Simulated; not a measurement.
# Where Y_Zr puts its levels in the gap of ZrO2 (P2_1/c)

Aim: at which Fermi levels does Y_Zr in ZrO2 (P2_1/c) change its charge? The model is a cell of 96 host atoms with 1 Zr taken out and 1 Y put in.

Calculated with an electronic-structure code; place-levels on r2SCAN runs: charge-transition levels and formation energies with image-charge correction and potential alignment at the atomic sites; PAW set soft_1.

**1. The structure**

The cell holds 96 atoms: 31 Zr, 64 O and 1 Y. Its edges and angles: a = 10.304 Å, b = 10.454 Å, c = 10.658 Å, α = 90.0°, β = 99.4°, γ = 90.0°. It derives from ZrO2 (space group P2_1/c). Nearest the centre at fractional (0.638, 0.521, 0.605): Y88 at 0.00 Å, O90 at 2.05 Å, O24 at 2.07 Å, O68 at 2.15 Å, O77 at 2.16 Å, O91 at 2.17 Å, O93 at 2.26 Å, O58 at 2.27 Å.

Known beforehand: the electronic dielectric constant, principal values (4.99, 5.46, 5.48), and the static one, principal values (17.55, 22.75, 24.92), computed on the host (DFPT, PBEsol, on the r2SCAN cell), and a cell off the functional's own equilibrium shifts the ionic part.

The cell's shortest repeat is 10.3 Å.

**2. What was run first**

Levels follow from differences of total energies between charge states, each relaxed by itself.

Each atom starts 0.05 Å or so off its site in a random direction. Forces are taken at one point at (¼, ¼, ¼). The cell holds 1 electron more than the neutral one, with a uniform background that keeps it neutral on the whole.

The sampling was tested on the host first: at the k-points planned (1x1x1 shifted 0.25 0.25 0.25) its energy lies 0.000 eV an atom from the dense-mesh value, under the bound of 0.02 eV set for this test; that bounds the host's error, not the defect's.

One of the inputs; charge, spin and start change from state to state.

The input, qm1.relax/input.yaml:

```yaml
crystal:
  lattice:
    - [5.15224356, 0.0, 0.00176417]
    - [0.0, 5.22701853, 0.0]
    - [-0.87177064, 0.0, 5.25741753]
  atoms:
    - { symbol: Zr, position: [0.7238563, 0.95788826, 0.79024022] }
    - { symbol: Zr, position: [0.7238563, 0.54211174, 0.29024022] }
    - { symbol: Zr, position: [0.2761437, 0.45788826, 0.70975978] }
    - { symbol: Zr, position: [0.2761437, 0.04211174, 0.20975978] }
    - { symbol: O, position: [0.06920479, 0.16631108, 0.84402479] }
    - { symbol: O, position: [0.06920479, 0.33368892, 0.34402479] }
    - { symbol: O, position: [0.55039684, 0.25737204, 0.0220931] }
    - { symbol: O, position: [0.44960316, 0.75737204, 0.4779069] }
    - { symbol: O, position: [0.55039684, 0.24262796, 0.5220931] }
    - { symbol: O, position: [0.44960316, 0.74262796, 0.9779069] }
    - { symbol: O, position: [0.93079521, 0.66631108, 0.65597521] }
    - { symbol: O, position: [0.93079521, 0.83368892, 0.15597521] }
  supercell: [2, 2, 2]
  defects: [{ substitution: { at: 87, symbol: "Y" } }]
total_charge: -1
basis:
  ecutwfc: 500
  xc_grid: 2
hamiltonian:
  xc: r2scan
  pseudopotentials: { kind: paw, paw: { folder: soft_1 } }
kpoints:
  mp_grid: { grid: [1, 1, 1], shift: [0.25, 0.25, 0.25] }
scf:
  occupations: { method: fixed }
  max_iter: 60
output:
  forces: true
  charged_corrections:
    epsilon: [[5.41, 0.0, 0.17], [0.0, 5.46, 0.0], [0.17, 0.0, 5.06]]
    static_epsilon: [[24.57, 0.0, 1.56], [0.0, 22.75, 0.0], [1.56, 0.0, 17.9]]
relax:
  f_tol: 0.02
  max_steps: 80
  random_displacement: { amplitude: 0.05, seed: 7602 }
checkpoint:
  write: "../qm1.relax.run"
  compress: false
  write_wavefunctions: true
  write_every: 100000
```

Started as:

```sh
dft run input.yaml --threads 4 --pin off --max-ram 15073MiB --backend cpu --events-out ev --progress --plain --runs-dir out
```

The relaxed structure is kept and the sampling changed to a 2×2×2 shifted mesh.

The run of this state that the levels use, under r2SCAN:

The input, qm1.point/input.yaml:

```yaml
crystal:
  checkpoint: "../qm1.relax.run"
  host: checkpoint
total_charge: -1
basis:
  ecutwfc: 500
  xc_grid: 2
hamiltonian:
  xc: r2scan
  pseudopotentials: { kind: paw, paw: { folder: soft_1 } }
kpoints:
  mp_grid: { grid: [2, 2, 2], shift: [0.5, 0.5, 0.5] }
scf:
  occupations: { method: fermi_dirac, width: 0.01 }
  max_iter: 60
output:
  forces: true
  eigenvalues: true
  charged_corrections:
    epsilon: [[5.41, 0.0, 0.17], [0.0, 5.46, 0.0], [0.17, 0.0, 5.06]]
    static_epsilon: [[24.57, 0.0, 1.56], [0.0, 22.75, 0.0], [1.56, 0.0, 17.9]]
    defect_position: [0.638072, 0.521056, 0.60488]
  eigenstates: { localisation: true }
  populations: true
  band_densities: [{ bands: [v1, v1] }, { bands: [c1, c1] }]
  write_density: true
  write_potential: true
  volumetric_format: npy
  elf: true
checkpoint:
  read: "../qm1.relax.run"
  write: "../qm1.point.run"
  compress: false
  write_wavefunctions: false
  write_every: 100000
```

Relaxations under r2SCAN at one point at (¼, ¼, ¼); times on 4 threads of Arm Neoverse V2, shared host:

| charge | moment (μB) | occupations | outcome | steps | largest displacement against the far atoms (Å) | time |
| --- | --- | --- | --- | --- | --- | --- |
| −1 | 0 | fixed | converged | 5 | 0.13 | 4 min |
| 0 | 1 | fixed | converged | 6 | 0.12 | 11 min |
| +1 | 0 | fixed | not converged | - | - | 2.8 min |
| +1 | 0 | fermi-dirac | converged | 6 | 0.13 | 6.2 min |
| +1 | 2 | fixed | converged | 7 | 0.13 | 13 min |

Single points under r2SCAN at a 2×2×2 shifted mesh; times on 4 threads of Arm Neoverse V2, shared host:

| charge | moment (μB) | occupations | outcome | time |
| --- | --- | --- | --- | --- |
| −1 | 0 | fermi-dirac | converged | 4 min |
| 0 | 1 | fermi-dirac | converged | 12 min |
| +1 | 0 | fermi-dirac | converged | 5.7 min |
| +1 | 2 | fermi-dirac | converged | 12 min |

Distances (Å) from Y88 to the nearest atoms after relaxation with r2SCAN:

| charge | moment (μB) | 1. | 2. | 3. | 4. | 5. | 6. |
| --- | --- | --- | --- | --- | --- | --- | --- |
| −1 | 0 | O 2.17 | O 2.18 | O 2.25 | O 2.29 | O 2.29 | O 2.33 |
| 0 | 1 | O 2.18 | O 2.19 | O 2.24 | O 2.29 | O 2.30 | O 2.32 |
| +1 | 0 | O 2.17 | O 2.19 | O 2.24 | O 2.29 | O 2.30 | O 2.32 |
| +1 | 2 | O 2.17 | O 2.19 | O 2.24 | O 2.29 | O 2.30 | O 2.32 |

**3. Levels against the band edges, r2SCAN**

A charged cell interacts with its images and the background, and its potential has another zero than the host's. place-levels removes the first by a point-charge model, screened by the static dielectric constant since the ions have relaxed around the charge, and the second by comparing potentials at atoms far from the defect.

The host is a run of the defect-free crystal in the same cutoffs, grids and k-points, so that basis and sampling errors cancel in part in the differences. The host is run in a cell of 12 atoms on a matching mesh. Its band edges are searched through the zone by a band path, so the gap is smaller than, or equal to, that on the mesh. Chemical potentials are energies per atom of Zr (hcp) and Y (hcp), run with the same functional and cutoff.

The input, levels.point.yaml:

```yaml
host:
  run: host.point.run
states: [qm1.point.run, q0_M1.point.run, qp1.point.run, qp1_M2.point.run]
geometry_from:
  qm1.point.run: qm1.relax.run
  q0_M1.point.run: q0_M1.relax.run
  qp1.point.run: qp1.relax_smeared.run
  qp1_M2.point.run: qp1_M2.relax.run
  host.point.run: host.relax.run
chemical_potentials:
  Zr:
    energy: -4195.051571
    dataset: "<sha256 of the dataset>"
  "Y":
    energy: -3859.72699
    dataset: "<sha256 of the dataset>"
epsilon:
  - [5.41, 0.0, 0.17]
  - [0.0, 5.46, 0.0]
  - [0.17, 0.0, 5.06]
static_epsilon:
  - [24.57, 0.0, 1.56]
  - [0.0, 22.75, 0.0]
  - [1.56, 0.0, 17.9]
vertical:
  - { from: qm1.point.run, to: qm1.point_neutral.run }
  - { from: qp1.point.run, to: qp1.point_neutral.run }
  - { from: qp1_M2.point.run, to: qp1_M2.point_neutral.run }
```

Started as:

```sh
dft place-levels levels.point.yaml -- --threads 4 --pin off --max-ram 15073MiB
```

Numbers of over 12 decimals in the logs are rounded to 6 here.

Log:

```text
[... repeated set-up lines and file paths are left out, and long positions are rounded to six places ...]
(+1/0) 0.041 eV beneath the valence edge (-0.073 eV without the band-filling correction), in the valence band
(0/-1) 0.030 eV above the valence edge, 4.129 eV under the conduction edge
formation energy of charge +1: +2.747 eV with the Fermi level at the valence edge
formation energy of charge 0: +2.706 eV with the Fermi level at the valence edge
formation energy of charge -1: +2.736 eV with the Fermi level at the valence edge
vertical -1 to 0: no energy, since no alignment is typed
  the change from vertical[0].from (qm1.point.run) to vertical[0].to (qm1.point_neutral.run): by its potential at epsilon [[5.41, 0, 0.17], [0, 5.46, 0], [0.17, 0, 5.06]] it stands at 0.494 0.656 0.586, with an rms radius of about 7.3 Å (3.5 4.5 4.6 Å across [...]
vertical +1 to 0: no energy, since no alignment is typed
  the change from vertical[1].from (qp1.point.run) to vertical[1].to (qp1.point_neutral.run): by its potential at epsilon [[5.41, 0, 0.17], [0, 5.46, 0], [0.17, 0, 5.06]] it stands at 0.002 0.493 0.807, with an rms radius of about 7.5 Å (3.1 4.9 4.8 Å across [...]
vertical +1 to 0: no energy, since no alignment is typed
  the change from vertical[2].from (qp1_M2.point.run) to vertical[2].to (qp1_M2.point_neutral.run): by its potential at epsilon [[5.41, 0, 0.17], [0, 5.46, 0], [0.17, 0, 5.06]] it stands at 0.008 0.661 0.590, with an rms radius of about 7.2 Å (3.3 4.4 4.6 Å [...]
  edges by r2scan, gap 4.159 eV; the host is sampled to repeats of 27.12 Å
  the defect's cells are sampled to repeats of 27.12 Å, like sampling
  charge +1: -170496.1874 eV with its correction of -0.014 eV, at epsilon [[24.57, 0, 1.56], [0, 22.75, 0], [1.56, 0, 17.9]], aligned at sites: -0.1041 eV, mean over 48 atomic sites at or beyond 5.15 Å from the defect at [0.6381, 0.5211, 0.6049], with [...]
  charge 0: +0.000 eV for its dipole among its images, +0.000 omitted
  charge -1: -170476.1816 eV with its correction of +0.083 eV, at epsilon [[24.57, 0, 1.56], [0, 22.75, 0], [1.56, 0, 17.9]], aligned at sites: +0.0076 eV, mean over 48 atomic sites at or beyond 5.15 Å from the defect at [0.6381, 0.5211, 0.6049], with [...]
  charge +1: states[2] (qp1.point.run) stands 0.091 eV higher, with a moment of 0.00 μB against 2.00
  states[2] (qp1.point.run): levels filled in part (TS 0.020 eV): its energy is of no whole electron's
  of states[3] (qp1_M2.point.run): it parts from the run at its places by a charge that spreads by about 4.6 Å along one vector (1.8 Å or more is wide), by its potential at epsilon [[5.41, 0, 0.17], [0, 5.46, 0], [0.17, 0, 5.06]], taken for that of held ions [...]
  of states[1] (q0_M1.point.run): its displacements don't fall off away from the defect: farther atoms stand 0.013 Å off the host's places. [...]
  of states[0] (qm1.point.run): it parts from the run at its places by a charge that spreads by about 4.6 Å along one vector (1.8 Å or more is wide), by its potential at epsilon [[5.41, 0, 0.17], [0, 5.46, 0], [0.17, 0, 5.06]], taken for that of held ions [...]
  of states[2] (qp1.point.run): it parts from the run at its places by a charge that spreads by about 4.9 Å along one vector (1.8 Å or more is wide), by its potential at epsilon [[5.41, 0, 0.17], [0, 5.46, 0], [0.17, 0, 5.06]], taken for that of held ions [...]
  of vertical[0].from (qm1.point.run): its displacements don't fall off away from the defect: farther atoms stand 0.011 Å off the host's places. [...]
  vertical[0].to (qm1.point_neutral.run): levels filled in part (TS 0.010 eV): its energy is of no whole electron's
  of vertical[0].to (qm1.point_neutral.run): its displacements don't fall off away from the defect: farther atoms stand 0.011 Å off the host's places. [...]
  vertical[1].from (qp1.point.run): levels filled in part (TS 0.020 eV): its energy is of no whole electron's
  of vertical[1].from (qp1.point.run): its displacements don't fall off away from the defect: farther atoms stand 0.014 Å off the host's places. [...]
  vertical[1].to (qp1.point_neutral.run): levels filled in part (TS 0.007 eV): its energy is of no whole electron's
  of vertical[1].to (qp1.point_neutral.run): its displacements don't fall off away from the defect: farther atoms stand 0.014 Å off the host's places. [...]
  of vertical[2].from (qp1_M2.point.run): its displacements don't fall off away from the defect: farther atoms stand 0.016 Å off the host's places. [...]
  vertical[2].to (qp1_M2.point_neutral.run): levels filled in part (TS 0.011 eV): its energy is of no whole electron's
  of vertical[2].to (qp1_M2.point_neutral.run): its displacements don't fall off away from the defect: farther atoms stand 0.016 Å off the host's places. [...]
```

Run time: 0.46 s. Hardware: 4 threads of Arm Neoverse V2, shared host.

Levels between the charges placed, in eV above the valence top:

|  | gap (eV) | (+1/0) | (0/−1) |
| --- | --- | --- | --- |
| r2SCAN | 4.16 | -0.04 | 0.03 |

Corrections by state:

| charge | moment (μB) | image terms and alignment (eV) | band filling (eV) | ε used | over the lowest of its charge, as the program ranks them, band filling apart (eV) |
| --- | --- | --- | --- | --- | --- |
| +1 | 2.0 | -0.014 | -0.032 | principal values (17.55, 22.75, 24.92) | 0.000 |
| 0 | 1.0 | 0.000 | - | - | 0.000 |
| −1 | 0.0 | 0.083 | - | principal values (17.55, 22.75, 24.92) | 0.000 |
| +1 | 0.0 | -0.011 | - | principal values (17.55, 22.75, 24.92) | 0.091 |

The charged structures listed were also run neutral, and place-levels reads from each pair, by the potential or the spins, how wide the charge is by which they differ; that can be the carrier of either run.

| charge | rms radius (Å) | spread where it is widest against the cell (Å) | wide from (Å) | reading |
| --- | --- | --- | --- | --- |
| +1 | 7.2 | 4.63 | 1.82 | wide |
| −1 | 7.3 | 4.61 | 1.82 | wide |

The neutral runs of these pairs need not share the spin of the lowest neutral state, and very wide values only mean spread over the cell.

From the program's caveats on the states, each cut to its opening words:

- charge +1 (2 μB), −1: it parts from the run at its places by a charge that spreads by about 4.6 Å along one vector (1.8 Å or more is wide), by its potential at epsilon [[5.41, 0, [...]
- charge +1 (2 μB): a band-filling correction moves a carrier to the host's band edge, which changes its energy by -0.032 eV
- charge +1 (2 μB): the far atoms show a dipole or second moment of the defect's charge, for which the correction takes or leaves out 0.075 eV: further moments aren't read, and [...]
- charge +1 (2 μB): its displacements don't fall off away from the defect: farther atoms stand 0.016 Å off the host's places
- charge +1 (2 μB), 0 (1 μB): flagged: stability check not made
- charge 0 (1 μB): its displacements don't fall off away from the defect: farther atoms stand 0.013 Å off the host's places
- charge −1: its displacements don't fall off away from the defect: farther atoms stand 0.011 Å off the host's places
- charge +1: it parts from the run at its places by a charge that spreads by about 4.9 Å along one vector (1.8 Å or more is wide), by its potential at epsilon [[5.41, 0, [...]
- charge +1: its displacements don't fall off away from the defect: farther atoms stand 0.014 Å off the host's places

The host's formation energy from the elements is -3.743 eV per atom; it sets how far the chemical potentials can move.

Limit set by the element alone; other compounds of these elements are not counted. Chemical potentials from the elements' reference states: O 0.00 eV, Zr -11.23 eV, Y 0.00 eV. Formation energies (O-rich), with the Fermi level at the valence top and at the conduction bottom (gap 4.16 eV):

| charge | at valence top (eV) | at conduction bottom (eV) | correction included (eV) |
| --- | --- | --- | --- |
| +1 | -8.48 | -4.32 | -0.05 |
| 0 | -8.52 | -8.52 | 0.00 |
| −1 | -8.49 | -12.65 | 0.08 |

```tsv
Fermi level (eV)	lowest formation energy (eV)
0.00	-8.52
0.38	-8.87
0.76	-9.25
1.13	-9.62
1.51	-10.00
1.89	-10.38
2.27	-10.76
2.65	-11.14
3.03	-11.52
3.40	-11.89
3.78	-12.27
4.16	-12.65
```

Limit set by the element alone; other compounds of these elements are not counted. Chemical potentials from the elements' reference states: Zr 0.00 eV, O -5.61 eV, Y 0.00 eV. Formation energy by charge state (Zr-rich; gap 4.16 eV):

| charge | at valence top (eV) | at conduction bottom (eV) | correction included (eV) |
| --- | --- | --- | --- |
| +1 | 2.75 | 6.91 | -0.05 |
| 0 | 2.71 | 2.71 | 0.00 |
| −1 | 2.74 | -1.42 | 0.08 |

(Fermi level (eV), lowest formation energy (eV)): (0.00, 2.71), (0.38, 2.36), (0.76, 1.98), (1.13, 1.60), (1.51, 1.23), (1.89, 0.85), (2.27, 0.47), (2.65, 0.09), (3.03, -0.29), (3.40, -0.67), (3.78, -1.04), (4.16, -1.42)

**4. What came out**

```yaml
gap_of_the_host: 4.16 eV (r2SCAN)
level_plus_1_over_0: 0.04 eV below the valence top (-0.07 eV above the valence top without the band-filling term)
level_0_minus_1: 0.03 eV above the valence top
lowest_of_the_charges_placed_just_above_the_valence_top_0p02_ev: 0
lowest_of_the_charges_placed_just_below_the_conduction_bottom_0p02_ev: −1
lowest_formation_energy_at_mid_gap_of_the_charges_run_o_rich: -10.57 eV
lowest_formation_energy_at_mid_gap_of_the_charges_run_zr_rich: 0.66 eV
```

What this shows: Of the charges placed (−1, 0 and +1), the lowest changes at 0.03 eV (0/−1) above the valence top, in a gap of 4.16 eV. (0/−1) lies nearer to a band edge than the share of the finite-size correction in it (0.08 eV), and that correction holds for a localised charge alone. (0/−1) lies 0.03 eV from a band edge, less than the doubt on such levels. Charges below −1 were not placed, so these runs say nothing of levels that involve them. States placed: +1 at 2 μB and 0 μB; 0 at 1 μB; −1 at 0 μB. Other spin states or structures, where not listed, weren't placed. The program finds carriers beyond a band edge of the host and adds a band-filling term at charge +1 (-0.03 eV); steps to such a charge show no bound level, and a defect level inside a band would be read the same way. Y is taken at its element; compounds, which aren't counted here, bound the chemical potentials and would shift these formation energies. The lowest formation energy (O-rich) is negative across the gap, so the defect would form by itself: these chemical potentials lie beyond what competing compounds allow, or the host is unstable against it. What this leaves open: r2SCAN makes the gap too small and tends to spread out bound carriers; where a gas molecule sets a chemical potential or the host's formation energy, its binding is uncorrected.

[Logs are printed without paths, hosts, clocks, repeated set-up lines and the standing remarks that a program may print on its own settings, such as how far it seeks lower states.]

[Hosts, paths, dates, database ids (printed as entryN), source tags and the programs' standing remarks are cut or masked in the printed files.]

[Where a table of states has a column of steps, it counts the stored structures, which are thinned; the runs took as many ionic steps or more.]

[A defect's name tells the site on which it was built; relaxed atoms can leave that site.]

[For some hosts the program warned that the k-mesh of the response run may be too coarse for force constants and the static dielectric constant; such warnings are not shown here.]
